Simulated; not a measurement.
# Ta2CS2 (model structure): what the settings do to the optical spectrum

How far do the settings move the optical read-outs of Ta2CS2 (model structure)? The cell was made here by substitution or stacking, whether or not such a phase is known.

Calculated with an electronic-structure code; DFT, PBE, plane-wave PAW, default files, scalar-relativistic, independent-particle optical response without local fields.

**1. The structure**

The cell holds 5 atoms: 2 Ta, 2 S and 1 C. Cell: a = 3.332 Å, b = 3.332 Å, c = 34.511 Å, α = 90.0°, β = 90.0°, γ = 60.0°. All Nb replaced by Ta in a single layer of Nb2CS2. Vacuum lies along c. The height across the vacuum is the one that the program set for its solve, not the one typed.

**2. Relaxation**

The structure was built or cut out here, so it is relaxed before any spectrum is computed.

This step: DFT, PBE, plane-wave PAW, default files, scalar-relativistic, relaxation.

Input file input.yaml:

```yaml
crystal:
  lattice:
    - [3.33158827, 0.0, 0.0]
    - [1.66579414, 2.88524008, 0.0]
    - [0.0, 0.0, 21.26276667]
  atoms:
    - { symbol: Ta, position: [0.33333333, 0.33333333, 0.45043956] }
    - { symbol: Ta, position: [0.66666667, 0.66666667, 0.54956044] }
    - { symbol: S, position: [0.33333333, 0.33333333, 0.62593226] }
    - { symbol: S, position: [0.66666667, 0.66666667, 0.37406774] }
    - { symbol: C, position: [0.0, 0.0, 0.5] }
  periodic: [true, true, false]
kpoints:
  mp_grid: { grid: [9, 9, 1] }
scf:
  occupations: { method: fermi_dirac, width: 0.05 }
hamiltonian:
  xc: pbe
  pseudopotentials: { kind: paw }
output:
  forces: true
  stress: true
relax:
  f_tol: 0.02
  max_steps: 50
  cell: {}
```

The run is started by

```console
$ dft run input.yaml --threads 4 --pin off --max-ram 8192MiB --backend cpu --events-out ev --progress --plain --runs-dir out
```

Numbers of over 12 decimals in the logs are rounded to 6 here.

What it wrote:

```text
[...]
cell:  # Å, volume = 323.1076 Å³
    - [3.287998, -2.848981095409472e-9, 0]
    - [1.643999, 2.847490, 0]
    - [0, 0, 34.510673]
  atoms:
    - { symbol: Ta, position: [0.333333, 0.333333, 0.273775] }
    - { symbol: Ta, position: [0.666667, 0.666667, 0.342346] }
    - { symbol: S, position: [0.333333, 0.333333, 0.389419] }
    - { symbol: S, position: [0.666667, 0.666667, 0.226702] }
    - { symbol: C, position: [0, 0, 0.308061] }
[key lines of the parts left out:]
SCF converged after 5 iterations
Free energy (F): -21924.286947 eV
Fermi energy:    -5.533317 eV
P = ½ c Tr σ = -0.0371 N/m
```

The job ended after 3.9 s (4 threads of AMD EPYC 9R45, shared host; peak memory 0.75 GiB).

With the open boundary the program solves in a cell lengthened to 34.5 Å along the normal; volumes below are of that cell.

Relaxation path:

```
step  energy less that of the first step (eV)  largest force component (eV/Å)  volume (Å³)
   1                                   0.0000                          3.0843       331.73
   2                                  -0.3016                          1.5473       325.18
   3                                  -0.3975                          0.2095       323.52
   4                                  -0.4029                          0.0721       323.43
   5                                  -0.4036                          0.0019       323.11
  6*                                  -0.4025                          0.0018       323.11
```

Relaxation steps marked * repeat the geometry before them on a plane-wave basis chosen anew for their cell, so energy and pressure can jump there.

The run keeps the 12 symmetry operations that it works with, so distortions that break them were not tested.

```
cell as run  before  after  change
      a (Å)   3.332  3.288  -1.3 %
      b (Å)   3.332  3.288  -1.3 %
```

The atoms that moved most (Å, along periodic axes as changes of fractional coordinates times the final cell, across vacuum about the mean position):

```
atom     dx     dy      dz  length
  S4  0.000  0.000  -0.130   0.130
  S3  0.000  0.000   0.130   0.130
 Ta2  0.000  0.000   0.129   0.129
 Ta1  0.000  0.000  -0.129   0.129
```

The relaxation ends with a largest force component of 0.0018 eV/Å.

**3. Spectrum**

The spectrum is a sum over vertical transitions between filled and empty bands at the fixed density, so many empty bands are needed.

This step: DFT, PBE, plane-wave PAW, default files, scalar-relativistic, independent-particle optical response without local fields.

Input file input.yaml:

```yaml
crystal:
  lattice:
    - [3.2879978824, -2.8e-09, 0.0]
    - [1.6439989436, 2.8474896923, 0.0]
    - [0.0, 0.0, 20.62]
  atoms:
    - { symbol: Ta, position: [0.3333333333, 0.3333333333, 0.4426178316] }
    - { symbol: Ta, position: [0.6666666667, 0.6666666667, 0.5573821684] }
    - { symbol: S, position: [0.3333333333, 0.3333333333, 0.6361658666] }
    - { symbol: S, position: [0.6666666667, 0.6666666667, 0.3638341334] }
    - { symbol: C, position: [0.0, 0.0, 0.5] }
kpoints:
  mp_grid: { grid: [12, 12, 1] }
scf:
  occupations: { method: fermi_dirac, width: 0.05 }
hamiltonian:
  xc: pbe
  pseudopotentials: { kind: paw }
output:
  optics:
    e_range: [0, 20]
    de: 0.05
    sigma: 0.05
    drude_damping: 0.05
    nscf_kmesh: { grid: [18, 18, 1] }
    bands: { spectra_wanted_up_to: 20 }
```

What it wrote:

```text
[...]
Crystal: 5 atoms, lattice volume = 193.056 Å³
Basis set: ecut = 420 eV, 3837 PW (Γ)
Bands: 26, of which v1, the nominal top of the filled ones, is band 21 counted from 1 (20 counted from 0)
[...]
k-points: 19 of 144
[...]
SCF 1 converged in 9 iterations: F = -21924.290390 eV  dr2 = 4.50e-12
[...]
SCF converged after 9 iterations
Free energy (F): -21924.290390 eV
[...]
Fermi energy:    2.185852 eV
[...]
(head of the table of spectra)
# intraband_term = drude
# n_periodic_directions = 2
# eps1_interband_at_0(xx yy zz xy xz yz) = 44.475488 44.475488 6.193669 0.000000 0.000000 -0.000000
# eps1_interband_at_0_completed(xx yy zz) = 44.486527 44.486527 6.204498
# k_sum = mesh_cells
# eps2_relative_error = 0.0029
# drude_weight_relative_error = 0.0021
# eps1_interband_at_0_relative_error = 0.0199
# f_sum_interband_n_eff(xx yy zz) = 35.591964 35.591964 36.913919
# f_sum_interband_n_eff_momentum_only(xx yy zz) = 34.273988 34.273988 35.570008
# fermi_ev = 2.154680
# fermi_mp_grid = 18 18 1
# fermi_mp_shift = 0 0 0
# occupation_method = fermi_dirac
# smearing_width_ev = 5e-2
# drude_damping_ev = 5e-2
# drude_plasma_energy_squared_ev2(xx yy zz xy xz yz) = 9.234119 9.234119 0.000000 0.000000 0.000000 0.000000
# drude_plasma_energy_ev(xx yy zz) = 3.038769 3.038769 0.000000
# f_sum_intraband_n_eff(xx yy zz) = 1.292895 1.292895 0.000000
# f_sum_n_eff(xx yy zz) = 36.884859 36.884859 36.913919 of n_electrons = 42.000000
```

Run time: 19 s. Hardware: 4 threads; peak memory 1.5 GiB.

This step gave:

- strongest absorbance peak: 7.822 eV
- peak absorbance: 26.99 %
- bands summed: 99
- spectra valid up to: 27.66 eV
- program's estimate of the k-sum error in Im epsilon: 0.29 %
- electrons in the f-sum: 36.88

The absorbance of the free sheet, E ∥ x or y has structure finer than the step of the table below, so its rows give means over 0.5 eV, whole bins alone (the curve runs from 0.3 to 20 eV). Peaks (eV: height): 4.30: 25.2, 4.70: 24.4, 6.55: 23.1, 7.80: 26.7, 8.15: 25.2, 9.70: 20.3, 10.45: 18.4.

Absorbance of the free sheet, E ∥ x or y against photon energy; means over each step:

photon energy (eV), absorbance of the free sheet, E ∥ x or y (%) and a bar:
```
      1.0        4.1 ###
      1.5        2.0 
      2.0        2.9 #
      2.5        5.6 #####
      3.0        9.6 ###########
      3.5        8.5 #########
      4.0       14.4 #################
      4.5       23.3 ##############################
      5.0       20.4 ##########################
      5.5       18.5 #######################
      6.0       16.9 #####################
      6.5       18.0 ######################
      7.0       13.9 #################
      7.5       18.6 #######################
      8.0       23.6 ##############################
      8.5       20.5 ##########################
      9.0       14.8 ##################
      9.5       16.8 #####################
     10.0       16.4 ####################
     10.5       17.2 #####################
     11.0       15.8 ###################
     11.5       12.2 ##############
     12.0       12.7 ###############
     12.5       12.6 ###############
     13.0       11.3 #############
     13.5       10.5 ############
     14.0       11.4 #############
     14.5       10.9 ############
     15.0        9.7 ###########
     15.5        8.8 #########
     16.0        7.3 #######
     16.5        5.6 #####
     17.0        4.4 ###
     17.5        4.5 ###
     18.0        4.7 ####
     18.5        4.4 ###
     19.0        3.9 ###
     19.5        3.4 ##
```

**4. Sum at the mesh points, 17×17×1**

How good is the plain sum over mesh points?

Edit input.yaml of step 3 so:

```diff
@@ -24,3 +24,4 @@
     drude_damping: 0.05
-    nscf_kmesh: { grid: [18, 18, 1] }
+    nscf_kmesh: { grid: [17, 17, 1] }
+    kdotp_interpolation: "off"
     bands: { spectra_wanted_up_to: 20 }
```

What it wrote:

```text
[...]
Crystal: 5 atoms, lattice volume = 193.056 Å³
Basis set: ecut = 420 eV, 3837 PW (Γ)
Bands: 26, of which v1, the nominal top of the filled ones, is band 21 counted from 1 (20 counted from 0)
[...]
k-points: 19 of 144
[...]
SCF 1 converged in 9 iterations: F = -21924.290390 eV  dr2 = 4.50e-12
[...]
SCF converged after 9 iterations
Free energy (F): -21924.290390 eV
[...]
Fermi energy:    2.185852 eV
[...]
(head of the table of spectra)
# intraband_term = drude
# n_periodic_directions = 2
[...]
# eps1_interband_at_0_completed(xx yy zz) = 66.780083 66.780083 6.222060
# k_sum = mesh_points (output.optics.kdotp_interpolation: off)
# f_sum_interband_n_eff(xx yy zz) = 35.693586 35.693586 36.910718
# f_sum_interband_n_eff_momentum_only(xx yy zz) = 34.368726 34.368726 35.566290
# fermi_ev = 2.137907
# fermi_mp_grid = 17 17 1
# fermi_mp_shift = 0 0 0
# occupation_method = fermi_dirac
# smearing_width_ev = 5e-2
# intraband_participation_number = 41.412984 of 289 mesh points
# intraband_mesh_spread = 0.702588
# drude_damping_ev = 5e-2
[...]
# drude_plasma_energy_ev(xx yy zz) = 3.527184 3.527184 0.000000
# intraband_mesh_error_estimate(xx yy zz lowest highest) = +0.407758 +0.407758 none +0.407758 +0.407758
# f_sum_intraband_n_eff(xx yy zz) = 1.741903 1.741903 0.000000
# f_sum_n_eff(xx yy zz) = 37.435489 37.435489 36.910718 of n_electrons = 42.000000
```

Run time: 7.2 s. Hardware: 4 threads; peak memory 0.92 GiB; 27 s of CPU time.

Read-outs, printed or worked out from the files:

| Item | Value |
| --- | --- |
| electrons in the f-sum | 37.44 |

The sum runs over mesh points 0.13 Å⁻¹ apart with no interpolation, so peaks are partly noise of the mesh, and the Drude plasma energy, a sum over the Fermi surface, isn't converged.

The absorbance of the free sheet has structure finer than the step of the table below, so its rows give means over 0.5 eV, whole bins alone (the curve runs from 0.3 to 20 eV). Peaks (eV: height): base run 4.30: 25.2, 4.70: 24.4, 6.55: 23.1, 7.80: 26.7, 8.15: 25.2, 9.70: 20.3, 10.45: 18.4; sum at the mesh points, 17×17×1 4.25: 27.8, 4.60: 31.3, 5.20: 23.2, 7.45: 25.5, 7.80: 28.4, 8.15: 27.1, 8.45: 25.1.

The runs together. Table of absorbance of the free sheet by photon energy; means over each step:

```
photon energy (eV)  base run (%)  sum at the mesh points, 17×17×1 (%)
               1.0          4.14                                 4.80
               1.5          1.98                                 2.19
               2.0          2.91                                 3.07
               2.5          5.57                                 5.38
               3.0          9.55                                 9.83
               3.5          8.46                                 8.10
               4.0          14.4                                 14.7
               4.5          23.3                                 22.6
               5.0          20.4                                 20.1
               5.5          18.5                                 18.3
               6.0          16.9                                 17.0
               6.5          18.0                                 17.6
               7.0          13.9                                 13.8
               7.5          18.6                                 18.2
               8.0          23.6                                 23.6
               8.5          20.5                                 20.0
               9.0          14.8                                 14.9
               9.5          16.8                                 16.9
              10.0          16.4                                 16.5
              10.5          17.2                                 17.3
              11.0          15.8                                 15.2
              11.5          12.2                                 12.1
              12.0          12.7                                 12.7
              12.5          12.6                                 12.8
              13.0          11.3                                 11.5
              13.5          10.5                                 10.3
              14.0          11.4                                 11.5
              14.5          10.9                                 11.2
              15.0          9.72                                 9.27
              15.5          8.81                                 8.83
              16.0          7.29                                 7.30
              16.5          5.55                                 5.46
              17.0          4.44                                 4.49
              17.5          4.47                                 4.43
              18.0          4.65                                 4.60
              18.5          4.42                                 4.50
              19.0          3.94                                 3.93
              19.5          3.40                                 3.48
```

**5. Settings drawn wide**

Against step 3, at the same geometry, the symmetry setting changes.

A run with unusual but legal settings.

Edit input.yaml of step 4 so:

```diff
@@ -11,2 +11,3 @@
     - { symbol: C, position: [0.0, 0.0, 0.5] }
+  symmetry: { detect: false }
 kpoints:
@@ -24,4 +25,3 @@
     drude_damping: 0.05
-    nscf_kmesh: { grid: [17, 17, 1] }
-    kdotp_interpolation: "off"
+    nscf_kmesh: { grid: [18, 18, 1] }
     bands: { spectra_wanted_up_to: 20 }
```

What it wrote:

```text
[...]
Crystal: 5 atoms, lattice volume = 193.056 Å³
Basis set: ecut = 420 eV, 3837 PW (Γ)
Bands: 26, of which v1, the nominal top of the filled ones, is band 21 counted from 1 (20 counted from 0)
[...]
k-points: 74 of 144 (time reversal used)
[...]
SCF 1 converged in 9 iterations: F = -21924.290390 eV  dr2 = 2.94e-12
[...]
SCF converged after 9 iterations
Free energy (F): -21924.290390 eV
[...]
Fermi energy:    2.185852 eV
[...]
(head of the table of spectra)
# intraband_term = drude
# n_periodic_directions = 2
[...]
# eps1_interband_at_0_completed(xx yy zz) = 44.486444 44.486619 6.204498
# k_sum = mesh_cells
# eps2_relative_error = 0.0029
# drude_weight_relative_error = 0.0022
# eps1_interband_at_0_relative_error = 0.0201
# f_sum_interband_n_eff(xx yy zz) = 35.591968 35.591964 36.913920
# f_sum_interband_n_eff_momentum_only(xx yy zz) = 34.273990 34.273988 35.570008
# fermi_ev = 2.154680
# fermi_mp_grid = 18 18 1
# fermi_mp_shift = 0 0 0
# occupation_method = fermi_dirac
# smearing_width_ev = 5e-2
# drude_damping_ev = 5e-2
[...]
# drude_plasma_energy_ev(xx yy zz) = 3.038771 3.038769 0.000000
# f_sum_intraband_n_eff(xx yy zz) = 1.292896 1.292895 0.000000
# f_sum_n_eff(xx yy zz) = 36.884864 36.884859 36.913920 of n_electrons = 42.000000
```

Elapsed: 2 min, on 4 threads; peak memory 3.2 GiB.

Numbers from this step:

| Quantity | Value |
| --- | --- |
| strongest absorbance peak | 7.823 eV |
| electrons in the f-sum | 36.88 |

The absorbance of the free sheet has structure finer than the step of the table below, so its rows give means over 1 eV, whole bins alone (the curve runs from 0.3 to 20 eV). Peaks (eV: height): base run 4.3: 25.2, 4.7: 24.4, 6.5: 23.1, 7.8: 26.7, 8.2: 25.2, 9.7: 20.3, 10.4: 18.4; settings drawn wide 4.3: 25.2, 4.7: 24.4, 6.5: 23.1, 7.8: 26.7, 8.2: 25.2, 9.7: 20.3, 10.4: 18.4.

The runs together. Absorbance of the free sheet against photon energy; means over each step:

```
photon energy (eV)  base run (%)  settings drawn wide (%)
                 1          5.87                     5.87
                 2          3.16                     3.16
                 3          8.63                     8.63
                 4          14.9                     14.9
                 5          20.6                     20.6
                 6          17.4                     17.4
                 7          16.2                     16.2
                 8          22.1                     22.1
                 9          15.8                     15.8
                10          17.3                     17.3
                11          15.1                     15.1
                12          12.4                     12.4
                13          11.6                     11.6
                14          11.1                     11.1
                15          9.89                     9.89
                16          7.16                     7.16
                17          4.62                     4.62
                18          4.63                     4.63
                19          3.89                     3.89
```

The strongest peak stays at 7.82 eV, at 6.4 times the base run's time.

**6. Outcome**

```yaml
strongest_absorbance_peak: 7.82 eV
peak_absorbance: 27.0 %
```

What this shows: In the base run the highest peak of the absorbance, the carriers’ rise at the lowest energies apart, is 27.0 % of normally incident light, at 7.82 eV (E ∥ x, up to 20 eV). The carriers' damping of 0.05 eV is typed, not computed; it shapes the response at the lowest energies. The run has no spin polarisation; magnetic order or correlation, untested here, could change the spectrum. Spin-orbit coupling is left out although heavy atoms are present. In the base run the cell is 20.6 Å high, and the in-plane polarisability is (ε − 1) times that height over 4π; a run in another cell uses its own height. The Fermi-Dirac width of 0.05 eV acts as an electron temperature of 580 K in the carriers' term.

[Logs are printed without paths, hosts, clocks, repeated set-up lines and the standing remarks that a program may print on its own settings, such as how far it seeks lower states.]

[Hosts, paths, dates, database ids (printed as entryN), source tags and the programs' standing remarks are cut or masked in the printed files.]
